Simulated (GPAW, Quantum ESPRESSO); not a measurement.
# TiSe2 (P-3m1): the Ti L₃ absorption edge, part 2 of 2

What does one-electron theory with a core hole give for the Ti L₃ edge of TiSe2 (P-3m1)?

GPAW 26.7.0; X-ray absorption from dipole matrix elements to empty bands, plane-wave PAW PBE.

So far. Step 2 (The field without a hole): The mesh shows no gap, so the system is treated as a metal and the core electron is put at the Fermi level (neutral cell). Step 3 (Spectrum without a core hole, Ti atom 3): Main maxima below 30 eV (height): 1.5 eV (6.17), 3.1 eV (4.09) and 9.1 eV (0.64). At an L edge the dipole rule selects empty d (and weakly s) states on the absorber, and the strong line at the onset measures the empty part of its d band.

## Step 5: Spectrum with XCH, Ti atom 3

The holes are 7.0 Å apart. In GPAW the data set carries the hole's charge, so charge=0 means a charged cell and charge=-1 a neutral one. The excited electron is kept in the cell, where it fills the lowest empty states and screens the hole. After the field has converged, empty bands are computed with the density fixed and the dipole matrix elements are summed.

Input file xas.py:

```python
import numpy as np
from ase import Atoms
from ase.parallel import parprint, paropen
from gpaw import GPAW, PW, FermiDirac, Mixer, MixerDif, setup_paths
from gpaw.test import gen
setup_paths.insert(0, '.')
gen('Ti', name='fch2p', xcname='PBE', corehole=(2, 1, 1), write_xml=True)
from gpaw.mpi import world
world.barrier()

atoms = Atoms('Se8Ti4',
    cell=[[-1.768, -3.06226583, -6.004],
     [1.768, 3.06226583, -6.004],
     [7.072, 0, 0]],
    scaled_positions=[[0.46093333, 0.79426667, 0.16666667],
     [0.96093333, 0.29426667, 0.16666667],
     [0.46093333, 0.79426667, 0.66666667],
     [0.96093333, 0.29426667, 0.66666667],
     [0.53906667, 0.20573333, 0.83333333],
     [0.03906667, 0.70573333, 0.83333333],
     [0.53906667, 0.20573333, 0.33333333],
     [0.03906667, 0.70573333, 0.33333333],
     [0, 0, 0],
     [0.5, 0.5, 0],
     [0, 0, 0.5],
     [0.5, 0.5, 0.5]],
    pbc=True)
atoms.calc = calc = GPAW(legacy_gpaw=True, mode=PW(500, force_complex_dtype=True), xc='PBE', setups={8: 'fch2p'},
    kpts={'size': (4, 4, 4), 'gamma': True}, occupations=FermiDirac(0.1),
    charge=-1, mixer=Mixer(0.1, 5, 50), maxiter=150,
    convergence={'density': 0.0001, 'eigenstates': 1e-6}, txt='scf.txt')
energy = atoms.get_potential_energy() + calc.get_reference_energy()
ef = calc.get_fermi_level()
out = dict(energy=energy, fermi=ef, forces=atoms.get_forces().tolist())
parprint(f'all-electron energy {energy:.4f} eV, Fermi level {ef:.4f} eV')
ev = np.array([[calc.get_eigenvalues(k, s) for k in range(len(calc.get_ibz_k_points()))] for s in range(calc.get_number_of_spins())])
out['homo'], out['lumo'], out['counts'] = ev[ev < ef].max(), ev[ev > ef].min(), sorted(set((ev < ef).sum((0, 2)).tolist()))
out['filled'] = (ev[:, 0] < ef).sum(1).tolist()

from ase.units import Ha
from gpaw.xas import dipole_matrix_elements
nb = int(calc.get_number_of_electrons() / 2) + 177
top, nb = nb, nb + 8 + nb // 12
nscf = calc.fixed_density(kpts={'size': (5, 5, 5), 'gamma': True}, nbands=nb,
    convergence={'bands': top, 'eigenstates': 5e-3}, maxiter=60, txt='nscf.txt')
cell = atoms.cell.array
ops = [cell.T @ U.T @ np.linalg.inv(cell.T) for U in nscf.wfs.kd.symmetry.op_scc]
E = np.arange(-6, 34, 0.1)
fwhm = np.interp(E, [4, 25], [0.9, 3.5])
Y, X, zero, highest = 0, 0, 1e9, 1e9
for spin in range(nscf.get_number_of_spins()):
    wfs = nscf.wfs
    mine = wfs.bd.get_slice()  # this rank's bands
    A = dipole_matrix_elements(wfs.setups[8])
    eps = np.zeros((wfs.kd.nibzkpts, nb))
    d = np.zeros((3, A.shape[1], wfs.kd.nibzkpts, nb), complex)
    for kpt in wfs.kpt_u:
        if kpt.s == spin and 8 in kpt.P_ani:
            eps[kpt.k, mine] = kpt.eps_n * Ha
            d[:, :, kpt.k, mine] = (kpt.weight * wfs.nspins / 2) ** 0.5 * np.inner(A, kpt.P_ani[8])
    world.sum(eps)
    world.sum(d)
    T = np.einsum('amkn,bmkn->abkn', d, d.conj()).real
    T = sum(np.einsum('ai,ijkn,bj->abkn', R, T, R) for R in ops) / len(ops)
    empty = eps > ef
    zero, highest = min(zero, eps[empty].min()), min(highest, eps[:, top - 1].min())
    lines = [(eps, T, empty)] if spin == 0 else lines + [(eps, T, empty)]
for eps, T, empty in lines:
    f = np.einsum('aakn->akn', T).reshape(3, -1)
    x = eps.ravel() - zero
    w = np.interp(x, E, fwhm) / 2.35482
    g = np.exp(-0.5 * ((E[:, None] - x) / w) ** 2) / (w * (2 * np.pi) ** 0.5)
    Y = Y + (f * empty.ravel()) @ g.T
    X = X + (f * ~empty.ravel()) @ g.T
out.update(E=E.round(2).tolist(), xas=Y.tolist(), xes=X.tolist(), zero=zero, valid=highest - zero, nk=len(eps), nb=nb)
for i in range(0, len(E), 10):
    parprint(f'{E[i]:7.2f}', *(f'{v:10.3e}' for v in Y[:, i]))
import json
with paropen('out.json', 'w') as f:
    json.dump(out, f)
```

On the command line:

```console
$ OMP_NUM_THREADS=1 mpirun -n 4 gpaw python xas.py
```

Numbers of over 12 decimals in the logs are rounded to 6 here.

What it wrote:

```text
Input parameters:
  charge: -1
  convergence: {density: 0.0001,
                eigenstates: 1e-06}
  kpts: {gamma: True,
         size: (4, 4, 4)}
  maxiter: 150
  mixer: {backend: pulay,
          beta: 0.1,
          method: separate,
          nmaxold: 5,
          weight: 50}
  mode: {ecut: 500.0,
         force_complex_dtype: True,
         name: pw}
  occupations: {fixmagmom: False,
                name: fermi-dirac,
                width: 0.1}
  setups: {8: fch2p}
  xc: PBE

Initialize ...

[... PAW data sets ...]

Reference energy: -621255.641318  # eV

Spin-paired calculation

[... convergence settings ...]
Symmetries present (total): 2
  [... symmetry matrices ...]

64 k-points: 4 x 4 x 4 Monkhorst-Pack grid + [1/8,1/8,1/8]
36 k-points in the irreducible part of the Brillouin zone
       k-points in crystal coordinates                weights
   0:     0.00000000    0.00000000    0.00000000          1/64
   1:     0.00000000    0.00000000    0.25000000          2/64
   2:     0.00000000    0.00000000    0.50000000          1/64
   3:     0.00000000    0.25000000   -0.25000000          2/64
   4:     0.00000000    0.25000000    0.00000000          2/64
   5:     0.00000000    0.25000000    0.25000000          2/64
   6:     0.00000000    0.25000000    0.50000000          2/64
   7:     0.00000000    0.50000000    0.00000000          1/64
   8:     0.00000000    0.50000000    0.25000000          2/64
   9:     0.00000000    0.50000000    0.50000000          1/64
          ...
  35:     0.50000000    0.50000000    0.50000000          1/64

Wave functions: Plane wave expansion
  Cutoff energy: 500.000 eV
  Number of coefficients (min, max): 6580, 6623
  Pulay-stress correction: 0.000000 eV/Ang^3 (de/decut=0.000000)
  Using FFTW library
  Wavefunction extrapolation:
    Improved wavefunction reuse through dual PAW basis

Occupation numbers: Fermi-Dirac:
  width: 0.1000  # eV

Eigensolver
   Davidson(niter=2)

Densities:
  Coarse grid: 36*36*40 grid
  Fine grid: 72*72*80 grid
  Total Charge: 0.000000

Density mixing:
  Method: separate
  Backend: pulay
  Linear mixing parameter: 0.1
  old densities: 5
  Width of damping distribution: 1.1
  Damping of long wavelength oscillations: 50

[... Hamiltonian set-up ...]
Number of atoms: 12
Number of atomic orbitals: 84
Number of bands in calculation: 63
Number of valence electrons: 97
Bands to converge: occupied

... initialized

Initializing position-dependent things.

Density initialized from atomic densities
Creating initial wave functions:
  63 bands from LCAO basis set

        Ti       Ti

                  Se       Se

            Se       Se
        Ti       Ti
             Se       Se

       Se       Se

Atomic positions and initial magnetic moments

Positions:
   0 Se     1.768000    1.020755   -7.536221    ( 0.0000,  0.0000,  0.0000)
   1 Se     0.000000   -2.041511   -7.536221    ( 0.0000,  0.0000,  0.0000)
   2 Se     5.304000    1.020755   -7.536221    ( 0.0000,  0.0000,  0.0000)
   3 Se     3.536000   -2.041511   -7.536221    ( 0.0000,  0.0000,  0.0000)
   4 Se     5.304000   -1.020755   -4.471779    ( 0.0000,  0.0000,  0.0000)
   5 Se     7.072000    2.041511   -4.471779    ( 0.0000,  0.0000,  0.0000)
   6 Se     1.768000   -1.020755   -4.471779    ( 0.0000,  0.0000,  0.0000)
   7 Se     3.536000    2.041511   -4.471779    ( 0.0000,  0.0000,  0.0000)
   8 Ti     0.000000    0.000000    0.000000    ( 0.0000,  0.0000,  0.0000)
   9 Ti     0.000000    0.000000   -6.004000    ( 0.0000,  0.0000,  0.0000)
  10 Ti     3.536000    0.000000    0.000000    ( 0.0000,  0.0000,  0.0000)
  11 Ti     3.536000    0.000000   -6.004000    ( 0.0000,  0.0000,  0.0000)

Unit cell:
           periodic     x           y           z      points  spacing
  1. axis:    yes   -1.768000   -3.062266   -6.004000    36     0.1516
  2. axis:    yes    1.768000    3.062266   -6.004000    36     0.1516
  3. axis:    yes    7.072000    0.000000    0.000000    40     0.1531

  Lengths:   6.967877   6.967877   7.072000
  Angles:   75.301311 104.698689  60.991126

Effective grid spacing dv^(1/3) = 0.1712

iter:   1  -117.129753
iter:   2   -86.278794   -0.47  -0.97
iter:   3   -81.165407   -1.32  -1.23
iter:   4   -80.605515   -1.74  -1.33
iter:   5   -84.321331   -1.28  -1.37
iter:   6   -80.790644   -0.74  -1.37
iter:   7   -80.118760   -2.18  -1.48
iter:   8   -80.060046   -2.63  -1.77
iter:   9   -80.741891   -1.90  -1.91
iter:  10   -80.420702   -1.98  -1.63
iter:  11   -80.076036   -2.92  -1.85
iter:  12   -80.059476   -3.69  -2.34
iter:  13   -80.055417c  -3.52  -2.60
iter:  14   -80.056294c  -3.98  -2.87
iter:  15   -80.055614c  -4.66  -2.99
iter:  16   -80.055454c  -5.59  -3.35
iter:  17   -80.055365c  -5.65  -3.47
iter:  18   -80.055450c  -6.12c -3.69
iter:  19   -80.055405c  -6.71c -3.86
iter:  20   -80.055403c  -6.22c -3.91
iter:  21   -80.055410c  -7.48c -4.30c

Converged after 21 iterations.

Dipole moment: (-0.000000, -0.000000, -0.000000) |e|*Ang

Energy contributions relative to reference atoms: (reference = -621255.641318)

Kinetic:       +111.271712
Potential:     -114.738127
External:        +0.000000
XC:             -75.729432
Entropy (-ST):   -0.195188
Local:           -0.761969
SIC:             +0.000000
--------------------------
Free energy:    -80.153004
Extrapolated:   -80.055410

Showing only first 2 kpts
 Kpt  Band  Eigenvalues  Occupancy
  0    46      5.91149    1.92693
  0    47      6.12831    1.50200
  0    48      6.44362    0.22828
  0    49      6.54924    0.08578

  1    46      5.83844    1.96412
  1    47      6.17160    1.32349
  1    48      6.32374    0.59875
[...]
Fermi level: 6.23871

No gap
No difference between direct/indirect transitions

Forces in eV/Ang:
  0 Se   -0.00721    0.17931   -0.04163
  1 Se   -0.15892   -0.08347   -0.04163
  2 Se    0.00808   -0.00470   -0.15309
  3 Se    0.16058   -0.09275   -0.04851
  4 Se    0.00721   -0.17931    0.04163
  5 Se    0.15892    0.08347    0.04163
  6 Se   -0.00808    0.00470    0.15309
  7 Se   -0.16058    0.09275    0.04851
  8 Ti    0.00000    0.00000    0.00000
  9 Ti    0.00000    0.00000    0.00000
 10 Ti    0.00000    0.00000    0.00000
 11 Ti    0.00000    0.00000    0.00000
Scalar-relativistic atomic PBE calculation for Ti (Titanium, Z=22)
Core hole in 2p state (2p occupation: 5.0)
600 radial gridpoints.
|------------------------------------------------|
|------------------------------------------------|
[... the atom generator's iteration count ...]

Energy contributions:
-------------------------
Kinetic:     +843.273121
XC:           -40.033654
Potential:  -1639.482848
-------------------------
Total:       -836.243380

state      eigenvalue         ekin         rmax
-----------------------------------------------
1s^2.0 :  -181.542505   236.300793        0.046
2s^2.0 :   -21.414146    42.339135        0.266
2p^5.0 :   -18.166125    41.094350        0.216
3s^2.0 :    -2.950614     9.255222        0.840
3p^6.0 :    -2.058094     8.090371        0.858
3d^2.0 :    -0.688811     5.427617        0.849
4s^2.0 :    -0.449382     1.306808        2.555
4p^0.0 :    -0.291443     0.926697        3.011
-----------------------------------------------
(units: Bohr and Hartree)

Generating PAW setup
Kinetic energy of the core from tauc = 767.047105
Cutoffs:
rc(s)=2.400
rc(p)=2.000
rc(d)=2.000
rc(vbar)=1.800
rc(comp)=2.300
rc(nct)=2.400

Kinetic energy of the core states: 762.751604
Charge: 1.0
Core electrons: 9.0
Valence electrons: 12.0
Pseudo-core charge: 0.000000
Shape function alpha=1.890
Pseudo-electron charge 5.434361
state    eigenvalue         norm
--------------------------------
3s(2) :    -2.950614     0.231364
4s(2) :    -0.449382     1.015034
3p(6) :    -2.058094     0.355003
4p(0) :    -0.291443     0.967752
3d(2) :    -0.688811     0.405772
*d    :     0.311189
--------------------------------

Diagonalizing with gridspacing h=0.050

state   all-electron     PAW
-------------------------------
3s:      -2.950614    -2.950904
3p:      -2.058094    -2.058758
3d:      -0.688811    -0.689409
*f:                   -0.028747
-------------------------------
all-electron energy -621335.6967 eV, Fermi level 6.2387 eV
[...]
31.00  2.543e-04  2.542e-04  2.365e-04
  32.00  2.585e-04  2.585e-04  2.337e-04
  33.00  2.574e-04  2.575e-04  2.352e-04
```

The Ti L₃ spectrum, Ti atom 3, excited-electron core hole (neutral cell) (energy from the lowest empty level; intensity scaled to a mean of 1 over the first 20 eV; polarised curves are means over the symmetry-equivalent atoms):

```tsv
E (eV)	isotropic	ε ⊥ c	ε ∥ c
-2.0	0.00	0.00	0.00
-1.0	0.03	0.03	0.03
0.0	4.52	4.46	4.63
1.0	5.26	5.90	3.99
2.0	3.95	3.56	4.73
3.0	2.07	1.96	2.29
4.0	0.15	0.15	0.15
5.0	0.01	0.01	0.01
6.0	0.12	0.13	0.09
7.0	0.32	0.35	0.26
8.0	0.48	0.51	0.41
9.0	0.61	0.63	0.56
10.0	0.46	0.44	0.50
11.0	0.41	0.39	0.45
12.0	0.40	0.40	0.41
13.0	0.33	0.33	0.31
14.0	0.29	0.30	0.26
15.0	0.30	0.30	0.30
16.0	0.35	0.34	0.36
17.0	0.37	0.36	0.38
18.0	0.36	0.36	0.36
19.0	0.36	0.36	0.35
20.0	0.37	0.37	0.37
21.0	0.36	0.35	0.36
22.0	0.34	0.33	0.35
23.0	0.33	0.32	0.33
24.0	0.33	0.33	0.33
25.0	0.34	0.34	0.34
26.0	0.35	0.35	0.35
27.0	0.35	0.35	0.36
28.0	0.35	0.35	0.36
29.0	0.36	0.36	0.35
30.0	0.36	0.36	0.35
31.0	0.36	0.37	0.35
32.0	0.37	0.38	0.34
```

Main maxima below 30 eV (height): 0.5 eV (6.98), 2.3 eV (4.61) and 8.9 eV (0.61). 

The total-energy difference is 456.49 eV. Two terms are added: -1.50 eV, since the hole is spin-paired here and a spin-polarised one costs that much less in the free atom (computed apart); −2.13 eV, a third of the tabulated L₂–L₃ splitting, since the scalar-relativistic hole is their mean. The photon energy is then 452.85 eV. The tabulated edge of the element is 453.8 eV. The functional leaves an error of a few eV in such absolute values.

## Step 6: What the core hole does

Both curves are counted from their own zero, so only the shift of weight within the empty states shows.

```tsv
E (eV)	no hole	XCH
-2.0	0.00	0.00
-1.0	0.01	0.03
0.0	1.01	4.52
1.0	4.44	5.26
2.0	3.60	3.95
3.0	3.99	2.07
4.0	1.25	0.15
5.0	0.02	0.01
6.0	0.13	0.12
7.0	0.32	0.32
8.0	0.48	0.48
9.0	0.63	0.61
10.0	0.51	0.46
11.0	0.45	0.41
12.0	0.44	0.40
13.0	0.35	0.33
14.0	0.30	0.29
15.0	0.30	0.30
16.0	0.35	0.35
17.0	0.37	0.37
18.0	0.37	0.36
19.0	0.36	0.36
20.0	0.37	0.37
21.0	0.36	0.36
22.0	0.33	0.34
23.0	0.32	0.33
24.0	0.33	0.33
25.0	0.33	0.34
26.0	0.34	0.35
27.0	0.34	0.35
28.0	0.35	0.35
29.0	0.35	0.36
30.0	0.35	0.36
31.0	0.35	0.36
32.0	0.36	0.37
```

With each curve scaled to its own mean, the area from −2 to 6 eV with the hole is 16.2 against 14.8, and the centre of weight from −1 to 20 eV moves by -0.8 eV (first and strongest maxima below 20 eV: 1.5 eV (6.17), 3.1 eV (4.09) and 9.1 eV (0.64) without the hole, 0.5 eV (6.98), 2.3 eV (4.61) and 8.9 eV (0.61) with it); the shape changes all the same, by 68 % r.m.s.

## Step 7: Runs not followed above

These runs aren't followed: redraws of a spectrum that repeat one shown, runs with a planted fault or a state judged unsound, or a program's part that gave no sound spectrum.

| program | step | status | elapsed |
| --- | --- | --- | --- |
| Quantum ESPRESSO | ground state | converged | 10 s |
| Quantum ESPRESSO | no core hole | converged | 5.5 min |
| Quantum ESPRESSO | no core hole, redrawn | converged | 40 s |
| Quantum ESPRESSO | supercell ground state | converged | 2.5 min |
| Quantum ESPRESSO | core-hole potential | converged | 0.79 s |
| Quantum ESPRESSO | supercell with XCH | converged | 2.6 min |
| Quantum ESPRESSO | spectrum with XCH | converged | 33 min |
| Quantum ESPRESSO | spectrum with XCH, redrawn | converged | 28 s |
| Quantum ESPRESSO | supercell with XCH | converged | 2.7 min |
| Quantum ESPRESSO | edge energy | converged | 0 s |

## Step 8: What came out

```
absorber and edge                               : Ti L₃, atom 3 of the ground-state input (counted from 1)
surroundings                                    : 6 Se at 2.55 Å (octahedral, site symmetry -3m)
highest intensity below 24 eV                   : 0.5 eV above the zero, height 6.98
photon energy of the zero, with the added terms : 452.9 eV (raw 456.5 eV; uncertain by a few eV)
```

**Reading.** The Ti L₃ edge of atom 3, with 6 Se at 2.55 Å (octahedral, site symmetry -3m), has its highest intensity of the first 24 eV at 0.5 eV above the zero, near 453 eV in photon energy (uncertain by a few eV), 7.0 times the mean level of the first 20 eV (Gaussian full width 0.9 eV up to 4 eV, rising linearly to 3.5 eV at 25 eV). With each curve scaled to its own mean, the area from −2 to 6 eV with the hole is 16.2 against 14.8, and the centre of weight from −1 to 20 eV moves by -0.8 eV (first and strongest maxima below 20 eV: 1.5 eV (6.17), 3.1 eV (4.09) and 9.1 eV (0.64) without the hole, 0.5 eV (6.98), 2.3 eV (4.61) and 8.9 eV (0.61) with it); the shape changes all the same, by 68 % r.m.s. At the Ti L₃ edge of atom 3 polarisation matters most near 0.9 eV, where the curves differ by 2.0 on this scale. The same cell was also set up in Quantum ESPRESSO; that part failed, was judged unsound or used a data set known to give false states; its runs are listed without their results. 1 further run of this session is left out of this account as redundant. One-electron theory leaves out the 2p–3d multiplets that shape measured L edges of 3d elements, and the L₂ edge isn't added. The unit cell's mesh shows no gap over 0.35 eV. That is right for a metallic compound; for a small-gap or correlated insulator it would be the fault of the functional or of the assumed magnetic order, and the hole would be screened too well. The mesh is coarse (0.23 Å⁻¹ between points), so small maxima may be mesh ripples. The structure is a published determination, not relaxed.

[Banner, clock and machine lines of the logs are left out without a mark of their own.]

[Logs are printed without paths, hosts, clocks, repeated set-up lines and the standing remarks that a program may print on its own settings, such as how far it seeks lower states.]

[Hosts, paths, dates, database ids (printed as entryN), source tags and the programs' standing remarks are cut or masked in the printed files.]

[Lists of maxima count a maximum above −3 eV only where it reaches 4 % of the highest in the window and stands out from its surroundings by 2 % of it (1.5 % where it reaches 55 %); shoulders and weaker maxima are passed over, and of the rest the first, up to two pre-edge ones and the few strongest are named.]

[This study's Quantum ESPRESSO runs used version 7.5.]
